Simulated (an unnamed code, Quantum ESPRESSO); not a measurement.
# Angle-resolved view of monolayer H-MoSe2

Aim: the bands that angle-resolved photoemission would see on monolayer H-MoSe2, and the vacuum level.

From the literature, measured:
- Band energy, conduction band minimum at K against Fermi level: 0.67 eV (scanning tunneling spectroscopy; MBE-grown single layer on graphite; 77 K; sample bias relative to Fermi level; depends on doping and substrate alignment, not intrinsic to ideal crystal). “Probing critical point energies of transition metal dichalcogenides: surprising indirect gap of single layer SL-WSe2”, 2014, arxiv:1412.8487.
- Band energy, valence band maximum at K above valence band state at Gamma: 0.4 eV (constant-current scanning tunnelling spectroscopy; MBE-grown monolayer on graphite; 77 K; K-point edge taken as mid-point of the transition from TMD to graphite states in constant-current spectroscopy). “Visualizing Band Offsets and Edge States in Bilayer-Monolayer Transition Metal Dichalcogenides Lateral Heterojunction”, 2015, arxiv:1512.01707.
- Band energy, top valence band (band 1) at Gamma, depth below VBM at K: 0.39 eV (ARPES, 70 eV photons; ~0.8 ML film on bilayer graphene/SiC; ARPES from earlier work by some of the same group; 40 K; ARPES value from a different measurement than the STS data; monolayer on substrate). Quoted in “Observation of giant bandgap renormalization and excitonic effects in a monolayer transition metal dichalcogenide semiconductor”, 2014, arxiv:1404.2331.

Method: DFT, LDA, plane-wave PAW, default files, scalar-relativistic, in the first sound run; inputs show where later runs differ, in the unnamed code and Quantum ESPRESSO 7.5.

Most raw output is cut from this account.

The database entry behind the starting cell has ideal inner coordinates that were not refined, so it need not match the best structure at ambient conditions.

### 1. Set-up

Symmetry: P6_3/mmc, No. 194, hexagonal system. The conventional cell has a = 3.288 Å, b = 3.288 Å, c = 12.900 Å, α = 90.00°, β = 90.00°, γ = 120.00°. Nearest to Mo lie 6 Se at 2.49 Å. Nearest to Se lie 3 Mo at 2.49 Å. Farther neighbours and most contacts between anions are not listed.

### 2. The crystal that the slab is cut from

The crystal itself, as given and without relaxation, is the reference for what the surface changes.

input.yaml reads:

```yaml
crystal:
  lattice:
    - [3.288, 0.0, 0.0]
    - [-1.644, 2.8474915276, 0.0]
    - [0.0, 0.0, 12.9]
  atoms:
    - { symbol: Mo, position: [0.6666666667, 0.3333333333, 0.75] }
    - { symbol: Mo, position: [0.3333333333, 0.6666666667, 0.25] }
    - { symbol: Se, position: [0.6666666667, 0.3333333333, 0.375] }
    - { symbol: Se, position: [0.3333333333, 0.6666666667, 0.875] }
    - { symbol: Se, position: [0.6666666667, 0.3333333333, 0.125] }
    - { symbol: Se, position: [0.3333333333, 0.6666666667, 0.625] }
kpoints:
  mp_grid: { grid: [12, 12, 2] }
scf:
  occupations: { method: fermi_dirac, width: 0.02 }
  n_extra_bands: 12
hamiltonian:
  xc: lda
  pseudopotentials: { kind: paw }
output:
  forces: true
  stress: true
  efg: { contact_densities: true }
  dos:
    projected: true
    de: 0.05
    e_range: [-30, 12]
    nscf_kmesh: { grid: [12, 12, 4] }
```

On the command line:

```console
dft run input.yaml --threads 4 --pin off --max-ram 12288MiB --backend cpu --events-out ev --progress --plain --runs-dir out
```

The job ended after 29 s (4 threads of AMD EPYC 7R13 (Zen 3), shared host; peak memory 0.75 GiB).

This step gave:

| Quantity | Value |
| --- | --- |
| free energy | -31223.0574 eV |
| Fermi energy | 12.68 eV |
| symmetry operations | 24 |
| pressure | 0.5817 GPa |
| gap on the k-mesh | 0.8308 eV |
| zero of energy | valence-band maximum |
| share of occupied states in no projected shell | 0.0092 of the occupied states in the window |

The DOS has structure finer than the step of the table below, so its rows give means over 1 eV, whole bins alone (the curve runs from -16.6 to 6.42 eV). Peaks (eV: height): total -13.0: 10.2, -3.5: 9.71, -2.4: 10.5, 1.7: 10.00; Se 4p -5.8: 4.82, -5.5: 5.06, -3.5: 5.57, -2.4: 5.87; Mo 4d -2.4: 4.19, -1.3: 5.58, 1.4: 5.69, 1.7: 6.64; Se 4s -13.0: 8.60; Mo 5s -14.8: 0.375, -5.8: 0.247, -4.2: 0.270, 6.2: 0.604.

* holds the states left over by the projection beside any projected weight of its own. The DOS by E, zero at the valence-band maximum; means over each step; values in states/eV/cell:

| E (eV) | total | Se 4p | Mo 4d | Se 4s | Mo 5s | Mo 5p* |
| --- | --- | --- | --- | --- | --- | --- |
| -16 | 0 | 0 | 0 | 0 | 0 | 0 |
| -15 | 0.538 | 0.0133 | 0.00384 | 0.340 | 0.179 | 0.00181 |
| -14 | 2.24 | 0.0890 | 0.0817 | 1.76 | 0.283 | 0.0221 |
| -13 | 5.22 | 0.116 | 0.583 | 4.40 | 0.0854 | 0.0380 |
| -12 | 0 | 0 | 0 | 0 | 0 | 0 |
| -11 | 0 | 0 | 0 | 0 | 0 | 0 |
| -10 | 0 | 0 | 0 | 0 | 0 | 0 |
| -9 | 0 | 0 | 0 | 0 | 0 | 0 |
| -8 | 0 | 0 | 0 | 0 | 0 | 0 |
| -7 | 0.0310 | 0.0208 | 0.00696 | 0.00106 | 0.00182 | 3.0e-4 |
| -6 | 3.90 | 2.54 | 1.07 | 0.0700 | 0.175 | 0.0502 |
| -5 | 3.68 | 2.42 | 1.01 | 0.125 | 0.0791 | 0.0505 |
| -4 | 5.54 | 3.36 | 1.71 | 0.240 | 0.135 | 0.0880 |
| -3 | 4.36 | 2.42 | 1.79 | 0.0629 | 0.0206 | 0.0703 |
| -2 | 6.00 | 3.97 | 1.75 | 0.126 | 0.0241 | 0.121 |
| -1 | 4.33 | 1.62 | 2.53 | 0.0598 | 0.0379 | 0.0806 |
| 0 | 0.178 | 0.0700 | 0.0959 | 0.00811 | 0.00144 | 0.00227 |
| 1 | 2.88 | 0.714 | 2.01 | 0.0447 | 0.0372 | 0.0745 |
| 2 | 7.01 | 2.52 | 4.01 | 0.147 | 0.0876 | 0.250 |
| 3 | 3.75 | 1.75 | 1.71 | 0.108 | 0.00513 | 0.182 |
| 4 | 2.35 | 1.10 | 1.05 | 0.0985 | 0.00636 | 0.0994 |
| 5 | 0.431 | 0.0321 | 0.0133 | 0.00984 | 0.183 | 0.192 |

This run's widths, added to any smearing of the DOS itself: Gaussian 0.45 eV, Lorentzian 0.2 eV plus 0.03 an eV of depth. Table of intensity by binding energy, zero at the valence-band maximum; values in % of the maximum within 13 eV:

| binding energy (eV) | 21.2 eV | 100 eV | 1486.7 eV | 5414.7 eV |
| --- | --- | --- | --- | --- |
| -1 | 1.84 | 0.873 | 1.85 | 0.743 |
| 0 | 7.57 | 3.11 | 7.11 | 2.58 |
| 1 | 84.2 | 29.6 | 74.1 | 23.6 |
| 2 | 89.7 | 43.5 | 91.1 | 37.1 |
| 3 | 75.0 | 32.2 | 71.9 | 26.8 |
| 4 | 77.5 | 40.6 | 81.3 | 35.1 |
| 5 | 53.9 | 28.5 | 56.9 | 24.7 |
| 6 | 54.1 | 27.9 | 56.5 | 24.1 |
| 7 | 5.76 | 3.47 | 6.49 | 3.06 |
| 8 | 1.87 | 1.61 | 2.59 | 1.48 |
| 9 | 1.02 | 1.53 | 2.04 | 1.46 |
| 10 | 0.663 | 2.06 | 2.37 | 2.02 |
| 11 | 0.470 | 3.88 | 4.05 | 3.85 |
| 12 | - | 13.1 | 13.1 | 13.1 |
| 13 | - | 104 | 102 | 104 |
| 14 | - | 53.4 | 51.4 | 53.6 |
| 15 | - | 15.6 | 14.9 | 15.7 |
| 16 | - | 3.64 | 3.57 | 3.64 |

Maxima picked by a test of local sharpness, so broad peaks and shoulders can be missing; peaks within 0.45 eV of a curve's cut are left out. Valence peaks, by row:

| photon energy (eV) | binding energy (eV) | height (% of the maximum within 13 eV) | main shell | its share (%) |
| --- | --- | --- | --- | --- |
| 21.2 | 5.555 | 74.41 | Se 4p | 54.95 |
| 21.2 | 4.205 | 78.15 | Se 4p | 53.31 |
| 21.2 | 3.505 | 92.26 | Mo 4d | 53.3 |
| 21.2 | 2.305 | 100 | Mo 4d | 50.25 |
| 21.2 | 1.255 | 99.27 | Mo 4d | 68.64 |
| 100 | 13.21 | 112.4 | Se 4s | 96.3 |
| 100 | 5.555 | 37.16 | Se 4p | 70.9 |
| 100 | 4.255 | 43.15 | Se 4p | 62.48 |
| 100 | 3.555 | 41.93 | Se 4p | 66.35 |
| 100 | 2.255 | 47.03 | Se 4p | 69 |
| 1487 | 13.21 | 110.2 | Se 4s | 90.27 |
| 1487 | 5.555 | 76.52 | Se 4p | 63.17 |
| 1487 | 4.255 | 84.07 | Se 4p | 58.83 |
| 1487 | 3.505 | 90.65 | Se 4p | 56.11 |
| 1487 | 2.255 | 100 | Se 4p | 59.52 |
| 1487 | 1.305 | 89.41 | Mo 4d | 54.35 |
| 5415 | 13.21 | 112.5 | Se 4s | 97.08 |
| 5415 | 5.555 | 31.92 | Se 4p | 73.5 |
| 5415 | 4.255 | 37.7 | Se 4p | 63.68 |
| 5415 | 3.555 | 35.46 | Se 4p | 69.86 |
| 5415 | 2.255 | 39.98 | Se 4p | 72.26 |

The spectra weight each projected shell by its atomic cross section (Dirac–Hartree–Slater) and angular factor, for unpolarised light with the analyser at 90° from the beam. Broadening, on top of any smearing of the DOS itself: a Gaussian of 0.45 eV and a Lorentzian of 0.2 eV plus 0.03 times the binding energy (full widths), Fermi edge at 20 K. Curves are cut 10 eV under the photon energy, above any shell that the free atom's threshold puts out of reach, or at the lower edge of the window: 11.2 eV at 21.2 eV, 16.6 eV at 100 eV, 16.6 eV at 1486.7 eV and 16.6 eV at 5414.7 eV. Dipole terms alone, which is rough above 3 keV; no background, satellites or final-state effects.

Share of each shell in the spectrum's area (%), by photon energy:

| shell | 21.2 eV | 100 eV | 1486.7 eV | 5414.7 eV |
| --- | --- | --- | --- | --- |
| Mo 5s | 0.0 | 1.6 | 0.8 | 1.7 |
| Mo 4d | 52.5 | 13.0 | 29.3 | 9.2 |
| Se 4s | 0.0 | 50.4 | 29.2 | 55.1 |
| Se 4p | 47.4 | 35.0 | 40.5 | 33.8 |

### 3. Relaxation

System of this step: MoSe2. The cell holds 3 atoms: 2 Se and 1 Mo. Its edges and angles: a = 3.288 Å, b = 3.288 Å, c = 18.225 Å, α = 90.0°, β = 90.0°, γ = 120.0°. It derives from MoSe2. How the cell was made: sheets cut from a layered crystal; 1 sheet. Regions: L1, 1 atom (1 Se); L2, 1 atom (1 Mo); L3, 1 atom (1 Se). Vacuum lies along c.

The cut or typed positions aren't at rest, and spectra shift with geometry, so the relaxation comes first. A dispersion term is on. Its parameters are those fitted for PBE, a rough choice beside LDA, which binds strongly by itself.

input.yaml reads:

```yaml
crystal:
  lattice:
    - [3.288, 0.0, 0.0]
    - [-1.644, 2.847491528, 0.0]
    - [0.0, 0.0, 18.225]
  atoms:
    - { symbol: Se, position: [0.666666667, 0.333333333, 0.588477366] }
    - { symbol: Mo, position: [0.333333333, 0.666666667, 0.5] }
    - { symbol: Se, position: [0.666666667, 0.333333333, 0.411522634] }
kpoints:
  mp_grid: { grid: [6, 6, 1] }
scf:
  occupations: { method: fermi_dirac, width: 0.02 }
  n_extra_bands: 8
hamiltonian:
  xc: lda
  pseudopotentials: { kind: paw }
  dispersion: d3bj
output:
  forces: true
  write_potential: true
  volumetric_format: []
relax:
  f_tol: 0.03
  max_steps: 45
```

Wall time 12 s (4 threads); peak memory 0.56 GiB; 36 s of CPU time.

Step by step:

| step | energy less that of the first step (eV) | largest force component (eV/Å) |
| --- | --- | --- |
| 1 | 0.0000 | 0.3859 |
| 2 | 0.0000 | 0.3727 |
| 3 | 0.0000 | 0.3859 |
| 4 | 0.0001 | 0.3724 |
| 5 | -0.0081 | 0.0076 |

Relaxation steps 2, 4 were tried and not accepted.

The run keeps the 12 symmetry operations that it works with, so distortions that break them were not tested.

The atoms that moved most (Å):

| atom | dx | dy | dz | length |
| --- | --- | --- | --- | --- |
| Se1 | 0.000 | 0.000 | 0.021 | 0.021 |
| Se3 | 0.000 | 0.000 | -0.021 | 0.021 |

Final coordinates:

```xyz
3
Lattice="3.2880 0.0000 0.0000 -1.6440 2.8475 0.0000 0.0000 0.0000 18.2250" Properties=species:S:1:pos:R:3
Se    1.6440    0.9492   10.7457
Mo    0.0000    1.8983    9.1125
Se    1.6440    0.9492    7.4793
```

A gap read on the k-mesh alone can miss the band edges.

This step gave:

- free energy: -15612.4686 eV
- Fermi energy: 1.259 eV
- symmetry operations: 12
- gap on the k-mesh: 1.482 eV
- ionisation potential, upper face: 5.638 eV
- upper vacuum level less the lowest empty level (Kohn–Sham affinity): 4.156 eV
- ionisation potential, lower face: 5.638 eV

The relaxation ends 2.7 meV an atom lower, with a largest force component of 0.0076 eV/Å.

### 4. Bands by layer

The main run: bands along the zone's path, the projected DOS and the planar potential.

input.yaml reads:

```yaml
crystal:
  lattice:
    - [3.2880000002, 0.0, 0.0]
    - [-1.6440000001, 2.8474915278, 0.0]
    - [0.0, 0.0, 18.225]
  atoms:
    - { symbol: Se, position: [0.6666666667, 0.3333333333, 0.5896141802] }
    - { symbol: Mo, position: [0.3333333333, 0.6666666667, 0.5] }
    - { symbol: Se, position: [0.6666666667, 0.3333333333, 0.4103858198] }
kpoints:
  mp_grid: { grid: [12, 12, 1] }
scf:
  occupations: { method: fermi_dirac, width: 0.02 }
  n_extra_bands: 8
hamiltonian:
  xc: lda
  pseudopotentials: { kind: paw }
output:
  forces: true
  write_potential: true
  volumetric_format: []
  efg: { contact_densities: true }
  dos:
    projected: true
    de: 0.05
    e_range: [-30, 12]
    method: { smearing: { sigma: 0.12, scheme: gaussian } }
  eigenstates:
    kpoints:
      - [0.33333333, 0.33333333, 0.0]
      - [0.31666667, 0.31666667, 0.0]
      - [0.3, 0.3, 0.0]
      - [0.28333333, 0.28333333, 0.0]
      - [0.26666667, 0.26666667, 0.0]
      - [0.25, 0.25, 0.0]
      # [... 40 more points ...]
      - [0.36666667, 0.26666667, 0.0]
      - [0.35, 0.3, 0.0]
    e_range: [-8.0, 6.0]
    unfold:
      supercell_matrix: [[1, 0, 0], [0, 1, 0], [0, 0, 1]]
      layers:
        axis: 3
        edges: [0.190907, 0.432789, 0.467078, 0.532922, 0.56721, 0.809093]
```

The job ended after 21 s (4 threads; peak memory 0.66 GiB; 71 s of CPU time).

Numbers from this step:

```
free energy                                                         : -15611.4199 eV
Fermi energy                                                        : 1.258 eV
gap on the k-mesh                                                   : 1.484 eV
share of occupied states in no projected shell                      : 0.0093 of the occupied states in the window
ionisation potential, upper face                                    : 5.640 eV
upper vacuum level less the lowest empty level (Kohn–Sham affinity) : 4.157 eV
ionisation potential, lower face                                    : 5.640 eV
```

A(k,E), total over k along the path and E. Zero: valence-band maximum.

Values in eV⁻¹, 12 rows by 16 columns, each cell a mean:
```
0.27 0.30 0.76 0.96 0.97 0.44 0.61 0.39 0.78 1.02 1.04 1.56 1.61 1.83 0.69 0.28
1.85 1.82 1.20 0.78 1.19 3.22 3.45 3.60 2.27 1.53 1.05 0.48 0.58 0.87 1.87 1.84
0.83 1.13 1.80 2.23 1.96 0.50 0.12 0.18 1.11 1.56 1.89 1.79 1.51 1.26 1.03 0.82
0.32 0.10 0.10 0.13 0.10 0.08 0.07 0.07 0.08 0.09 0.09 0.08 0.08 0.08 0.11 0.33
0.96 0.74 0.19 0.15 0.46 0.96 1.01 0.99 0.72 0.16 0.09 0.13 0.23 0.71 0.92 0.97
0.10 0.44 1.60 1.95 1.63 1.39 1.91 1.69 1.43 1.91 2.05 1.96 1.87 0.82 0.17 0.10
1.01 1.01 0.82 1.08 1.67 2.34 2.44 2.36 2.03 1.83 1.17 1.06 1.07 1.61 1.27 1.00
1.21 1.71 1.35 1.27 1.81 1.52 0.87 1.15 1.75 0.75 0.95 1.03 1.01 1.03 1.77 1.30
1.89 1.40 1.67 1.83 0.66 0.08 0.06 0.06 0.27 1.53 1.74 1.07 1.07 1.05 1.14 1.79
1.56 1.82 1.53 1.02 0.82 0.19 0.08 0.10 0.52 0.98 1.04 1.07 1.02 1.04 1.22 1.55
0.55 0.27 0.14 0.07 0.20 0.83 0.97 0.93 0.51 0.09 0.32 0.95 1.03 1.05 0.87 0.57
0.03 0.03 0.02 0.02 0.02 0.03 0.04 0.03 0.02 0.02 0.03 0.05 0.08 0.06 0.04 0.03
```
Columns: k along the path (Å⁻¹) from 0 to 3.01; rows upwards: E (eV) from -6.96 to 4.23.

A(k,E), top over k along the path and E. Zero: valence-band maximum.

Ten even steps from '0' (0.00 eV⁻¹) to '9' (1.50 eV⁻¹), each cell a mean:
```
000012220000000001222222321000
000000002212421221001221121000
222100000379998410111000001322
111122334541013544300000000011
000111233100000022232100000000
000000000000000000000000000000
000000000000000000000000000000
000000000000000000000000000000
000000000111111100000000001100
000111244310000121101244200000
000023211123333233433200200000
012310221111321222233322353100
220012002233233211100000013122
210210122210001210012111111312
456432232100000022100000112454
233234420000000002432221122222
200021000000000000023100000012
333322221000000001211233332133
223210001211111210012100013532
000000000001110000000123321000
000000000000000000000000000000
000000000000000000000000000000
```
Columns: k along the path (Å⁻¹) from 0 to 3.01; rows upwards: E (eV) from -6.96 to 4.23.

A(k,E), middle over k along the path and E. Zero: valence-band maximum.

Ten even steps from '0' (0.01 eV⁻¹) to '9' (1.81 eV⁻¹), each cell a mean:
```
000122320000000001222222333100
210000002211321221001222232012
576210000367676310131000003875
224777765640003567521355664112
014555454100000034589877765310
541001100000000000000000000245
000000000000000000000000000000
000000000000000000000000000000
554100000222222200000000023565
002454443210001123211344321000
000011100025653111476310100000
001100233331112354211111121000
110011004579997532200000001111
000110122453125410022211100100
223222224200000142000001111122
222223330000000002322223333322
100011000000000000011111100001
011212331000000013310000010010
111110001332123320012100001211
000000000001220000000011110000
000000000000000000000000000000
000000000000000000000000000000
```
Columns: k along the path (Å⁻¹) from 0 to 3.01; rows upwards: E (eV) from -6.96 to 4.23.

Peaks of A(k,E) at the labelled points: for each region the eleven nearest the zero at most, each over 6 % of that point's highest, and the highest may be left out; weight and spread sum the levels within three half widths or 0.3 eV, so near peaks share levels. Peaks of the spectral function, the first 40 of 81 rows:

| point | weight on | E (eV) | A (1/eV) | weight near the peak | rms spread of levels (eV) |
| --- | --- | --- | --- | --- | --- |
| K | total | -5.16 | 4.066 | 1 | 0 |
| K | total | -4.58 | 4.165 | 1 | 0 |
| K | total | -4.04 | 4.149 | 1 | 0 |
| K | total | -3.42 | 4.138 | 1 | 0 |
| K | total | -2.92 | 4.153 | 1 | 0 |
| K | total | -2.04 | 4.033 | 1 | 0 |
| K | total | 0 | 4.011 | 1 | 0 |
| K | total | 1.48 | 4.023 | 1 | 0 |
| K | total | 2.72 | 4.081 | 1 | 0 |
| K | total | 3.26 | 4.048 | 1 | 0 |
| K | top | -5.16 | 0.989 | 0.242 | 0 |
| K | top | -4.58 | 1.32 | 0.32 | 0 |
| K | top | -4.04 | 1.17 | 0.282 | 0 |
| K | top | -3.42 | 0.986 | 0.233 | 0 |
| K | top | -2.92 | 1.601 | 0.392 | 0 |
| K | top | -2.04 | 1.043 | 0.258 | 0 |
| K | top | 0 | 0.358 | 0.089 | 0 |
| K | top | 1.48 | 0.163 | 0.039 | 0 |
| K | top | 2.72 | 0.946 | 0.236 | 0 |
| K | top | 3.26 | 0.433 | 0.104 | 0 |
| K | middle | -5.16 | 0.748 | 0.186 | 0 |
| K | middle | -4.58 | 0.32 | 0.071 | 0 |
| K | middle | -4.04 | 0.77 | 0.185 | 0 |
| K | middle | -3.42 | 1.521 | 0.381 | 0 |
| K | middle | -2.92 | 0.204 | 0.037 | 0 |
| K | middle | -2.04 | 0.932 | 0.231 | 0 |
| K | middle | 0 | 2.836 | 0.71 | 0 |
| K | middle | 1.48 | 2.514 | 0.627 | 0 |
| K | middle | 2.72 | 1.552 | 0.373 | 0 |
| K | middle | 3.26 | 2.599 | 0.649 | 0 |
| Γ | total | -5.5 | 3.947 | 1 | 0 |
| Γ | total | -2.26 | 8.118 | 2 | 0 |
| Γ | total | -1.76 | 4.311 | 1 | 0 |
| Γ | total | -1.22 | 8.065 | 2 | 0 |
| Γ | total | -0.18 | 4.061 | 1 | 0 |
| Γ | total | 2.98 | 8.482 | 2 | 0 |
| Γ | total | 3.28 | 8.477 | 2 | 0 |
| Γ | top | -5.5 | 0.821 | 0.208 | 0 |
| Γ | top | -2.26 | 0.807 | 0.192 | 0 |
| Γ | top | -1.76 | 1.295 | 0.318 | 0 |

The DOS has structure finer than the step of the table below, so its rows give means over 1 eV, whole bins alone (the curve runs from -16.1 to 6.17 eV). Peaks (eV: height): total -3.7: 5.52, -3.0: 4.74, 2.0: 5.37, 2.4: 6.05; Se 4p -4.8: 2.67, -3.7: 3.39, -3.0: 3.07, -1.5: 2.69; Mo 4d -0.6: 2.03, 2.0: 3.62, 2.4: 3.74, 4.2: 1.75; Se 4s -12.4: 3.82; Mo 5s -14.0: 0.216, -13.7: 0.213, -3.7: 0.229, 5.9: 0.371.

* holds the states left over by the projection beside any projected weight of its own. The DOS by E, zero at the valence-band maximum; means over each step; values in states/eV/cell:

| E (eV) | total | Se 4p | Mo 4d | Se 4s | Mo 5s | Mo 5p* |
| --- | --- | --- | --- | --- | --- | --- |
| -15 | 0.00260 | 3.2e-5 | 6.7e-6 | 0.00158 | 9.7e-4 | 0 |
| -14 | 0.497 | 0.0148 | 0.00538 | 0.327 | 0.148 | 0.00234 |
| -13 | 2.15 | 0.0684 | 0.145 | 1.80 | 0.114 | 0.0203 |
| -12 | 1.35 | 0.0176 | 0.176 | 1.14 | 0.00787 | 0.00661 |
| -11 | 0 | 0 | 0 | 0 | 0 | 0 |
| -10 | 0 | 0 | 0 | 0 | 0 | 0 |
| -9 | 0 | 0 | 0 | 0 | 0 | 0 |
| -8 | 0 | 0 | 0 | 0 | 0 | 0 |
| -7 | 0 | 0 | 0 | 0 | 0 | 0 |
| -6 | 0.267 | 0.184 | 0.0511 | 0.00688 | 0.0216 | 0.00402 |
| -5 | 2.55 | 1.62 | 0.757 | 0.0504 | 0.0851 | 0.0375 |
| -4 | 2.24 | 1.40 | 0.593 | 0.130 | 0.0767 | 0.0395 |
| -3 | 2.50 | 1.50 | 0.903 | 0.0458 | 0.0206 | 0.0328 |
| -2 | 2.72 | 1.64 | 0.975 | 0.0556 | 0.00989 | 0.0431 |
| -1 | 2.80 | 1.62 | 1.06 | 0.0369 | 0.0186 | 0.0585 |
| 0 | 0.927 | 0.268 | 0.628 | 0.00713 | 0.00687 | 0.0169 |
| 1 | 0.0227 | 0.00345 | 0.0177 | 2.1e-5 | 0.00123 | 2.9e-4 |
| 2 | 3.49 | 1.04 | 2.25 | 0.0504 | 0.0491 | 0.0954 |
| 3 | 2.46 | 1.04 | 1.22 | 0.0692 | 0.0109 | 0.115 |
| 4 | 1.95 | 0.939 | 0.864 | 0.0668 | 1.1e-6 | 0.0800 |
| 5 | 0.360 | 0.0415 | 0.0479 | 0.0170 | 0.0321 | 0.221 |

(Part 1 of 3 ends here.)

[Logs are printed without paths, hosts, clocks, repeated set-up lines and the standing remarks that a program may print on its own settings, such as how far it seeks lower states.]

[Hosts, paths, dates, database ids (printed as entryN), source tags and the programs' standing remarks are cut or masked in the printed files.]

[Maps of the electrostatic potential energy from the unnamed code leave out the sawtooth potential of an applied field or a dipole correction, so their vacuum need not be flat; work functions include it.]
